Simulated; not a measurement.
# Heat carried by phonons in CsSnBr3 (Pm-3m)

Wanted: κ(T), lifetimes and mean free paths for CsSnBr3. The starting cell is a computed one from a database.

Method: DFT PBEsol, scalar-relativistic, plane waves, PAW.

### 1. The structure

The structure is cubic, space group Pm-3m (No. 221). Conventional cell: a = 5.839 Å, b = 5.839 Å, c = 5.839 Å, α = 90.00°, β = 90.00°, γ = 90.00°. Nearest to Cs lie 12 Br at 4.13 Å. Sn has 6 Br at 2.92 Å nearest. Nearest to Br lie 2 Sn at 2.92 Å and 4 Cs at 4.13 Å. Farther neighbours and most contacts between anions are not listed.

As a file:

```cif
data_structure
_symmetry_space_group_name_H-M 'Pm-3m'
_symmetry_Int_Tables_number 221
_cell_length_a 5.8390
_cell_length_b 5.8390
_cell_length_c 5.8390
_cell_angle_alpha 90.000
_cell_angle_beta 90.000
_cell_angle_gamma 90.000
_cell_volume 199.07
loop_
_atom_site_label
_atom_site_type_symbol
_atom_site_symmetry_multiplicity
_atom_site_Wyckoff_symbol
_atom_site_fract_x
_atom_site_fract_y
_atom_site_fract_z
_atom_site_occupancy
Cs1 Cs 1 a 0.00000 0.00000 0.00000 1
Sn1 Sn 1 b 0.50000 0.50000 0.50000 1
Br1 Br 3 c 0.50000 0.00000 0.50000 1
```

### 2. Probe on a coarse mesh

Before spending time, one coarse run tells the gap and the pressure of the starting cell.

Input file input.yaml:

```yaml
crystal:
  lattice:
    - [5.83900561, 0.0, 0.0]
    - [0.0, 5.83900561, 0.0]
    - [0.0, 0.0, 5.83900561]
  atoms:
    - { symbol: Cs, position: [0.0, 0.0, 0.0] }
    - { symbol: Sn, position: [0.5, 0.5, 0.5] }
    - { symbol: Br, position: [0.5, 0.0, 0.5] }
    - { symbol: Br, position: [0.5, 0.5, 0.0] }
    - { symbol: Br, position: [0.0, 0.5, 0.5] }
kpoints:
  mp_grid: { grid: [4, 4, 4] }
hamiltonian:
  xc: pbesol
scf:
  occupations: { method: gaussian, width: 0.1 }
output:
  forces: true
  stress: true
  eigenvalues: true
```

The run is started by

```console
> dft run input.yaml --threads 8 --pin off --max-ram 16384MiB --backend cpu --events-out ev --progress --plain --runs-dir out
```

Numbers of over 12 decimals in the logs are rounded to 6 here.

Log:

```text
Engine: dft, aarch64-unknown-linux-gnu
Pseudopotentials: kind: paw
Pseudopotential: Cs, paw, valence charge 9, recommended cutoff 420 eV (normal), Cs.paw
Pseudopotential: Sn, paw, valence charge 14, recommended cutoff 420 eV (normal), Sn.paw
Pseudopotential: Br, paw, valence charge 7, recommended cutoff 420 eV (normal), Br.paw
Functional definition: PBEsol
  exchange = pbesol_x
  correlation = pbesol_c
Crystal: 5 atoms, lattice volume = 199.075 Å³
Basis set: ecut = 420 eV, 3887 PW (Γ), exchange–correlation on 80×80×80 points (8 copies of the dense FFT grid, shifted against one another)
Bands: 27, of which v1, the nominal top of the filled ones, is band 22 counted from 1 (21 counted from 0)
Symmetry: 48 space group operations
Space group: Pm-3m (ITA 221), of the structure as read, at distance tolerance 5.8e-5 Å
k-points: 10 of 64
Non-local potential: Cs, projectors of the file, l = 0: 3, l = 1: 2, l = 2: 2, l = 3: 2
Non-local potential: Sn, projectors of the file, l = 0: 2, l = 1: 2, l = 2: 2, l = 3: 2
Non-local potential: Br, projectors of the file, l = 0: 2, l = 1: 2, l = 2: 2
PAW form: soft (Blöchl's): semilocal exchange-correlation on the pseudo side does not see the compensation charge
PAW frozen core: Cs, regenerated for the run's functional, and the local potential with it (the file was generated under x = pbe(κ = 0.804, μ = 0.219515), c = pbe(β = 0.066725))
PAW frozen core: Sn, regenerated for the run's functional, and the local potential with it (the file was generated under x = pbe(κ = 0.804, μ = 0.219515), c = pbe(β = 0.066725))
PAW frozen core: Br, regenerated for the run's functional, and the local potential with it (the file was generated under x = pbe(κ = 0.804, μ = 0.219515), c = pbe(β = 0.066725))
PAW one-centre angular grid: Cs, 194 points (default); XC on 64 Gauss nodes
PAW one-centre angular grid: Sn, 590 points (default); XC on 64 Gauss nodes
PAW one-centre angular grid: Br, 110 points (default); XC on 64 Gauss nodes
Initial density: superposition of atomic densities (neutral atoms: chi_scale 0, normalization atom), corrected by the library's trained network
Initial wavefunctions: pseudopotential atomic-orbital guess
Functional: x = pbesol(κ = 0.804, μ = 0.123457), c = pbesol(β = 0.046)
SCF iter   1: F=—  HF=-19750.988447 eV  |F-HF|=—  |Δ(HF+E_count)|=         —  Δρ=1.57e-3  dr2=7.01e-3  ethr=1.77e-3  ⟨swp⟩=7.0  Hψ=1372  notcnv=0
preconditioner: auto → Resta (q_TF=auto, 2.121 Å⁻¹)  ε∞=3.7  [insulator: Δε(μ)=0.412 eV  Ē_g=8.141 eV  σ=0.100 eV  W_gap=1.00  n_scr=26 (ndim 8)  ℏωp=13.4 eV  f_vac=0.047  D(μ)=0.01/eV (n_scr^D=0)  ε∞_Penn≈3.7]
SCF iter   2: F=—  HF=-19750.987667 eV  |F-HF|=—  |Δ(HF+E_count)|=   7.80e-4  Δρ=8.90e-4  dr2=2.79e-3  ethr=1.59e-5  ⟨swp⟩=2.3  Hψ=526  notcnv=0
SCF iter   3: F=—  HF=-19750.987331 eV  |F-HF|=—  |Δ(HF+E_count)|=   3.35e-4  Δρ=2.89e-4  dr2=2.00e-4  ethr=6.33e-6  ⟨swp⟩=2.0  Hψ=472  notcnv=0
SCF iter   4: F=—  HF=-19750.987309 eV  |F-HF|=—  |Δ(HF+E_count)|=   2.26e-5  Δρ=1.59e-4  dr2=6.73e-5  ethr=4.53e-7  ⟨swp⟩=2.0  Hψ=472  notcnv=0
SCF iter   5: F=—  HF=-19750.987294 eV  |F-HF|=—  |Δ(HF+E_count)|=   1.49e-5  Δρ=3.72e-5  dr2=7.14e-6  ethr=1.53e-7  ⟨swp⟩=2.0  Hψ=466  notcnv=0
SCF iter   6: F=—  HF=-19750.987294 eV  |F-HF|=—  |Δ(HF+E_count)|=   3.83e-7  Δρ=8.86e-6  dr2=4.18e-7  ethr=1.62e-8  ⟨swp⟩=2.0  Hψ=452  notcnv=0
SCF iter   7: F=-19750.987295 eV  HF=-19750.987295 eV  |F-HF|=1.64e-8  |Δ(HF+E_count)|=   2.76e-7  Δρ=2.17e-6  dr2=1.57e-8  ethr=2.27e-10  ⟨swp⟩=10.5  Hψ=1460  notcnv=0
SCF 1 converged in 7 iterations: F = -19750.987295 eV  dr2 = 1.57e-8
  greatest PAW one-centre occupation: 0.993 electrons in one spin orbital (limit 2), on the Sn atom at site 1 (counted from 0), in its partial waves of l = 2
SCF converged after 7 iterations
Free energy (F): -19750.987295 eV
Harris-Foulkes:  -19750.987295 eV  (|F-HF|=1.64e-8)
Internal energy: -19750.987255 eV  (E = F + TS)
E sigma→0 (E₀):  -19750.987275 eV
Entropy (-TS):   -0.000039 eV (-0.008 meV/atom)
Fermi energy:    4.609144 eV
--- Per-component energies (eV) ---
  E_band       = -292.819046
  E_kinetic    = 726.306608
  E_local      = -2537.958543  (includes V_loc(G=0)·N_el)
  E_nonlocal   = 211.467209
  E_hartree    = 1122.775000
  E_xc         = -1337.109804
  E_vxc        = -534.702774  (∫ρ·V_xc dr)
  E_paw        = -15652.363759  (= ΣΔE_a)
  E_vpaw       = -403.484866  (= ΣTr[D̂ρ^β])
  E_aug_tail   = -0.000002  (compensation charges beyond the density's cutoff)
  E_ewald      = -2284.809775
  E_core_change = 0.705811  (= ΣΔE_core)
  E_smearing   = -0.000039  (= −TS)
  E_closure    = -0.000000  (closes the sum)
  Σ components = -19750.987295   (vs F -19750.987295, Δ=0.00e0)
--- Forces (eV/Å), atoms counted from 1 ---
  atom   1  Cs    -0.00000000     0.00000000     0.00000000
  atom   2  Sn     0.00000000    -0.00000000    -0.00000000
  atom   3  Br    -0.00000000     0.00000000    -0.00000000
  atom   4  Br     0.00000000     0.00000000    -0.00000000
  atom   5  Br     0.00000000    -0.00000000    -0.00000000
  max |Σ_I F_I| component: 7.03e-30 eV/Å
--- Stress (GPa, compression-positive) ---
       -0.617830       0.000000       0.000000
       -0.000000      -0.617830      -0.000000
        0.000000      -0.000000      -0.617830
  P = ⅓ Tr σ = -0.6178 GPa (-6.178 kbar)
--- Band table (eV; the first three rows and the last of 10) ---
  k-point 0: bands = [... 18 lower, 1.4342, 1.5667, 1.5667, 1.5667, 6.5484, 7.6430, 7.6430, 8.2745, ... 1 higher]
  k-point 1: bands = [... 18 lower, 1.3631, 1.4993, 1.4993, 1.6632, 7.1292, 7.5840, 8.0316, 8.1045, ... 1 higher]
  k-point 2: bands = [... 18 lower, 1.2956, 1.4479, 1.4479, 2.4285, 5.8395, 8.0212, 8.6170, 8.7075, ... 1 higher]
  k-point 9: bands = [... 18 lower, 1.9398, 1.9398, 1.9398, 4.4128, 4.8295, 4.8295, 4.8295, 8.0533, ... 1 higher]
```

It took 1.4 s on 8 threads of Arm Neoverse V1, shared host; peak memory 0.64 GiB.

Numbers from this step:

- pressure: -0.6178 GPa
- volume per atom: 39.81 Å³
- gap on the k-mesh: 0.4167 eV

The start is under -0.62 GPa at this level and looks like an insulator or semiconductor on this mesh.

### 3. Relaxation

Phonons are second derivatives about a minimum, so cell and atoms are relaxed first, inside the symmetry of the start.

input.yaml, the sections that differ from step 2:

```yaml
kpoints:
  mp_grid: { grid: [6, 6, 6] }
scf:
  occupations: { method: gaussian, width: 0.02 }
output:
  forces: true
  stress: true
  eigenvalues: true
  write_density: true
  write_potential: true
  elf: true
  volumetric_format: npy
relax:
  adjacent_minimum: "off"
  f_tol: 0.005
  max_steps: 80
  cell: { stress_tol: 0.05 }
# crystal, hamiltonian: as in step 2
```

Log:

```text
[...]
Crystal: 5 atoms, lattice volume = 199.075 Å³
Basis set: ecut = 420 eV, 3887 PW (Γ), exchange–correlation on 80×80×80 points (8 copies of the dense FFT grid, shifted against one another)
Bands: 27, of which v1, the nominal top of the filled ones, is band 22 counted from 1 (21 counted from 0)
Symmetry: 48 space group operations
[...]
k-points: 20 of 216
[...]
SCF iter   1: F=—  HF=-19751.039778 eV  |F-HF|=—  |Δ(HF+E_count)|=         —  Δρ=1.48e-3  dr2=7.14e-3  ethr=1.77e-3  ⟨swp⟩=8.1  Hψ=2870  notcnv=0
[...]
SCF iter   7: F=-19751.038489 eV  HF=-19751.038489 eV  |F-HF|=3.46e-9  |Δ(HF+E_count)|=   1.76e-7  Δρ=2.17e-6  dr2=8.30e-9  ethr=2.27e-10  ⟨swp⟩=15.4  Hψ=4572  notcnv=0
SCF 1 converged in 7 iterations: F = -19751.038489 eV  dr2 = 8.30e-9
[...]
relax step   1: F+E_penalty+E_count = -19751.03848855 eV  Δ(F+E_penalty+E_count) = +0.000e0 eV  max|allowed force component| = 1.471e-29 eV/Å  Δτ_max = 0.0000 Å  P = -0.783 GPa  Ω = 199.075 Å³  (7 SCF iters, dr2 threshold 1.00e-7 eV, accepted)
Crystal: 5 atoms, lattice volume = 194.965 Å³
Basis set: ecut = 420 eV, 3791 PW (Γ), exchange–correlation on 80×80×80 points (8 copies of the dense FFT grid, shifted against one another)
[...]
iter 1 solved again at ethr=4.07e-6 eV; its pass at ethr=3.10e-3 eV (dr2=1.79e-3 eV) is discarded
[...]
SCF iter   5: F=-19751.053745 eV  HF=-19751.053745 eV  |F-HF|=4.16e-9  |Δ(HF+E_count)|=   5.55e-7  Δρ=4.95e-6  dr2=4.52e-8  ethr=1.14e-9  ⟨swp⟩=12.9  Hψ=4836  notcnv=0
SCF 2 converged in 5 iterations: F = -19751.053745 eV  dr2 = 4.52e-8
relax step   2: F+E_penalty+E_count = -19751.05374549 eV  Δ(F+E_penalty+E_count) = -1.526e-2 eV  max|allowed force component| = 3.044e-29 eV/Å  Δτ_max = 0.0000 Å  P = -0.373 GPa  Ω = 194.965 Å³  energy of the carried Pulay correction = +3.303e-4 eV  (5 SCF iters, dr2 threshold 5.00e-7 eV, accepted)
Crystal: 5 atoms, lattice volume = 191.379 Å³
Basis set: ecut = 420 eV, 3743 PW (Γ), exchange–correlation on 80×80×80 points (8 copies of the dense FFT grid, shifted against one another)
[...]
SCF iter   5: F=-19751.057971 eV  HF=-19751.057971 eV  |F-HF|=5.58e-9  |Δ(HF+E_count)|=   4.34e-7  Δρ=3.98e-6  dr2=3.03e-8  ethr=7.89e-10  ⟨swp⟩=12.6  Hψ=4792  notcnv=0
SCF 3 converged in 5 iterations: F = -19751.057971 eV  dr2 = 3.03e-8
relax step   3: F+E_penalty+E_count = -19751.05797097 eV  Δ(F+E_penalty+E_count) = -4.225e-3 eV  max|allowed force component| = 3.313e-29 eV/Å  Δτ_max = 0.0000 Å  P = +0.029 GPa  Ω = 191.379 Å³  energy of the carried Pulay correction = +6.243e-4 eV  (5 SCF iters, dr2 threshold 3.47e-7 eV, accepted)
[...]
SCF iter   5: F=-19751.057316 eV  HF=-19751.057316 eV  |F-HF|=4.00e-11  |Δ(HF+E_count)|=  2.36e-10  Δρ=1.31e-7  dr2=4.83e-11  ethr=1.00e-12  ⟨swp⟩=7.7  Hψ=3025  notcnv=0
SCF 4 converged in 5 iterations: F = -19751.057316 eV  dr2 = 4.83e-11
relax step   4: F+E_penalty+E_count = -19751.05731565 eV  Δ(F+E_penalty+E_count) = +6.553e-4 eV  max|allowed force component| = 7.323e-30 eV/Å  Δτ_max = 0.0000 Å  P = +0.030 GPa  Ω = 191.379 Å³  stress off target by 2.95e-2 GPa  SCF on the basis re-selected at this cell (its energy is not comparable with the rows above)  (5 SCF iters)
basis re-selected at this cell: Δ(F+E_penalty+E_count) = +6.553e-4 eV, ΔP = +0.001 GPa vs the last step (what re-selecting the basis moved, of the pressure what is left beyond the Pulay correction that the steps carried, after the strain that the cell walked since its last selection, with what the two solves' SCF thresholds leave and, on support functions, any second-order correction that the steps lacked; it is no m [...]
SCF converged after 5 iterations
Free energy (F): -19751.057316 eV
[...]
Internal energy: -19751.057316 eV  (E = F + TS)
E sigma→0 (E₀):  -19751.057316 eV
Fermi energy:    5.135796 eV
[...]
--- Stress (GPa, compression-positive) ---
        0.029538      -0.000000       0.000000
       -0.000000       0.029538       0.000000
        0.000000       0.000000       0.029538
  P = ⅓ Tr σ = 0.0295 GPa (0.295 kbar)
--- Band table (eV; the first three rows and the last of 20) ---
  k-point 0: bands = [... 18 lower, 1.7077, 1.8628, 1.8628, 1.8628, 6.9099, 7.9266, 7.9266, 8.5712, ... 1 higher]
  k-point 1: bands = [... 18 lower, 1.6674, 1.8222, 1.8222, 1.8818, 7.2075, 8.1100, 8.1592, 8.6764, ... 1 higher]
  k-point 2: bands = [... 18 lower, 1.5904, 1.7543, 1.7543, 2.2936, 7.2790, 7.9464, 8.5976, 8.7093, ... 1 higher]
  k-point 19: bands = [... 18 lower, 2.2521, 2.2521, 2.2521, 5.0313, 5.2423, 5.2423, 5.2423, 8.4104, ... 1 higher]
--- Relaxed structure (3 steps of the walk, 3 accepted, 1 SCFs on fresh bases) ---
  F+E_penalty+E_count = -19751.05731565 eV   max|allowed force component| = 7.323e-30 eV/Å   (the final SCF, on the basis selected at the relaxed cell)
  cell:  # Å, volume = 191.3788 Å³
    - [5.762770, 0, 0]
    - [0, 5.762770, 0.0]
    - [0, 0, 5.762770]
  atoms:
    - { symbol: Cs, position: [0, 0, 0] }
    - { symbol: Sn, position: [0.5, 0.5, 0.5] }
    - { symbol: Br, position: [0.5, 0, 0.5] }
    - { symbol: Br, position: [0.5, 0.5, 0] }
    - { symbol: Br, position: [0, 0.5, 0.5] }
```

Wall time 5 s (8 threads); peak memory 0.71 GiB; 35 s of CPU time.

The steps of the relaxation:

```tsv
step	energy less that of the first step (eV)	largest force component (eV/Å)	pressure (GPa)	volume (Å³)
1	0.0000	0.0000	-0.78	199.08
2	-0.0153	0.0000	-0.37	194.97
3	-0.0195	0.0000	0.03	191.38
4*	-0.0188	0.0000	0.03	191.38
```

Relaxation steps marked * repeat the geometry before them on a plane-wave basis chosen anew for their cell, so energy and pressure can jump there.

Forces are held to the 48 operations that the run works with; a distortion that breaks them can't arise in this run.

```tsv
conventional cell, symmetrised	before	after	change
a (Å)	5.839	5.763	-1.3 %
b (Å)	5.839	5.763	-1.3 %
c (Å)	5.839	5.763	-1.3 %
volume (Å³/atom)	39.81	38.28	-3.9 %
```

This step gave:

| Quantity | Value |
| --- | --- |
| pressure | 0.02954 GPa |
| gap on the k-mesh | 0.2109 eV |
| volume per atom | 38.28 Å³ |

ELF in the ac plane at fractional y = 0.500, with atoms of Sn and Br within 0.2 Å of it. It is the smooth field of the valence electrons, not physical close to the nuclei.

Values, 16 rows by 16 columns, each cell a mean:
```
0.01 0.01 0.07 0.36 0.72 0.86 0.78 0.25 0.09 0.49 0.88 0.81 0.58 0.20 0.03 0.01
0.03 0.02 0.03 0.17 0.53 0.78 0.84 0.74 0.67 0.81 0.83 0.69 0.36 0.08 0.02 0.03
0.25 0.14 0.05 0.05 0.22 0.51 0.68 0.75 0.76 0.73 0.62 0.38 0.12 0.04 0.08 0.20
0.63 0.50 0.24 0.07 0.07 0.19 0.33 0.42 0.43 0.39 0.27 0.12 0.05 0.12 0.36 0.58
0.83 0.78 0.57 0.23 0.09 0.16 0.25 0.28 0.29 0.27 0.22 0.12 0.12 0.38 0.69 0.81
0.87 0.87 0.77 0.45 0.20 0.27 0.34 0.33 0.32 0.34 0.31 0.22 0.27 0.62 0.83 0.88
0.35 0.66 0.82 0.59 0.28 0.31 0.31 0.13 0.08 0.20 0.34 0.27 0.39 0.73 0.81 0.49
0.01 0.33 0.79 0.64 0.32 0.32 0.22 0.03 0.01 0.08 0.32 0.29 0.43 0.76 0.67 0.09
0.11 0.48 0.81 0.62 0.30 0.32 0.26 0.06 0.03 0.13 0.33 0.28 0.42 0.75 0.74 0.25
0.72 0.83 0.80 0.52 0.24 0.29 0.34 0.26 0.22 0.31 0.34 0.25 0.33 0.68 0.84 0.78
0.88 0.84 0.68 0.34 0.14 0.22 0.29 0.32 0.32 0.31 0.27 0.16 0.19 0.51 0.78 0.86
0.75 0.66 0.39 0.12 0.06 0.14 0.24 0.30 0.32 0.28 0.20 0.09 0.07 0.22 0.53 0.72
0.42 0.28 0.10 0.04 0.12 0.34 0.52 0.62 0.64 0.59 0.45 0.23 0.07 0.05 0.17 0.36
0.09 0.05 0.03 0.10 0.39 0.68 0.80 0.81 0.79 0.82 0.77 0.57 0.24 0.05 0.03 0.07
0.01 0.01 0.05 0.28 0.66 0.84 0.83 0.48 0.33 0.66 0.87 0.78 0.50 0.14 0.02 0.01
0.00 0.01 0.09 0.42 0.75 0.88 0.72 0.11 0.01 0.35 0.87 0.83 0.63 0.25 0.03 0.01
```
Columns run along a (5.8 Å), rows up along c (5.8 Å). Atoms in or near the plane, at fractional coordinates: Sn at (0.50, 0.50), Br at (0.50, 0.00), Br at (0.00, 0.50).

Valence density in the ac plane at fractional y = 0.500, with atoms of Sn and Br within 0.2 Å of it. It is the smooth field of the valence electrons, not physical close to the nuclei.

Ten steps, logarithmic in the rise over the least value, from '0' (0 e/Å³) to '9' (13 e/Å³), each cell a mean:
```
0000134434421000
0000124444320000
0000012333210000
1100011222100001
2211011222110122
4431113454211234
4442235787422344
2443236998522343
3442236897422344
4432124665311244
3321112333111123
1110011222100011
0000012232110000
0000123444310000
0000134444421000
0000134324421000
```
Columns run along a (5.8 Å), rows up along c (5.8 Å). Atoms in or near the plane, at fractional coordinates: Sn at (0.50, 0.50), Br at (0.50, 0.00), Br at (0.00, 0.50).

Electrostatic potential energy in the ac plane at fractional y = 0.500, with atoms of Sn and Br within 0.2 Å of it. With pseudopotentials it is smooth inside the atoms' cores, unlike the true potential.

Ten even steps from '0' (-70 eV) to '9' (9 eV), each cell a mean:
```
9999984001699999
9999997435899999
9999999888999999
9999999999999999
9999999888999999
6799997777899986
0379987998789851
0069978999789830
0169977999789840
3589987787799974
8999998778999998
9999999999999999
9999999999999999
9999998667999999
9999995103799999
9999983000699999
```
Columns run along a (5.8 Å; values clipped at the 3rd and 97th percentile), rows up along c (5.8 Å). Atoms in or near the plane, at fractional coordinates: Sn at (0.50, 0.50), Br at (0.50, 0.00), Br at (0.00, 0.50).

The relaxation ends with a pressure of 0.03 GPa.

### 4. Tight relaxation

The thresholds are tightened for a last relaxation ahead of the phonons, and where mesh or smearing change with them the cell follows.

Input file input.yaml:

```yaml
crystal:
  lattice:
    - [5.76276956, 0.0, 0.0]
    - [0.0, 5.76276956, 0.0]
    - [0.0, 0.0, 5.76276956]
  atoms:
    - { symbol: Cs, position: [0.0, 0.0, 0.0] }
    - { symbol: Sn, position: [0.5, 0.5, 0.5] }
    - { symbol: Br, position: [0.5, 0.0, 0.5] }
    - { symbol: Br, position: [0.5, 0.5, 0.0] }
    - { symbol: Br, position: [0.0, 0.5, 0.5] }
kpoints:
  mp_grid: { grid: [6, 6, 6] }
hamiltonian:
  xc: pbesol
scf:
  occupations: { method: gaussian, width: 0.02 }
output:
  forces: true
  stress: true
  eigenvalues: true
relax:
  adjacent_minimum: "off"
  f_tol: 0.001
  max_steps: 60
  cell: { stress_tol: 0.01 }
```

Log:

```text
[...]
Crystal: 5 atoms, lattice volume = 191.379 Å³
Basis set: ecut = 420 eV, 3743 PW (Γ), exchange–correlation on 80×80×80 points (8 copies of the dense FFT grid, shifted against one another)
Bands: 27, of which v1, the nominal top of the filled ones, is band 22 counted from 1 (21 counted from 0)
Symmetry: 48 space group operations
[...]
k-points: 20 of 216
[...]
--- Relaxed structure (3 steps of the walk, 3 accepted, 1 SCFs on fresh bases) ---
[...]
cell:  # Å, volume = 191.6300 Å³
    - [5.765290, 0, 0]
    - [0, 5.765290, 0.0]
    - [0, 0.0, 5.765290]
  atoms:
    - { symbol: Cs, position: [0, 0, 0] }
    - { symbol: Sn, position: [0.5, 0.5, 0.5] }
    - { symbol: Br, position: [0.5, 0, 0.5] }
    - { symbol: Br, position: [0.5, 0.5, 0] }
    - { symbol: Br, position: [0, 0.5, 0.5] }
[key lines of the parts left out:]
SCF converged after 5 iterations
Free energy (F): -19751.057350 eV
Fermi energy:    5.118415 eV
P = ⅓ Tr σ = -0.0000 GPa (-0.000 kbar)
```

Run time: 5.1 s. Hardware: 8 threads; peak memory 0.7 GiB.

Little changed from the start: no atom moved by 0.005 Å and no cell edge by 0.1 %.

Numbers from this step:

| Quantity | Value |
| --- | --- |
| pressure | -3.82e-5 GPa |
| gap on the k-mesh | 0.2183 eV |
| volume per atom | 38.33 Å³ |

The residual pressure is -3.8e-5 GPa, small enough for phonons.

(Continued in part 2 of 3.)

[Logs are printed without paths, hosts, clocks, repeated set-up lines and the standing remarks that a program may print on its own settings, such as how far it seeks lower states.]

[Hosts, paths, dates, database ids (printed as entryN), source tags and the programs' standing remarks are cut or masked in the printed files.]

[A step with changed settings may run another functional than the one named; its input shows which.]
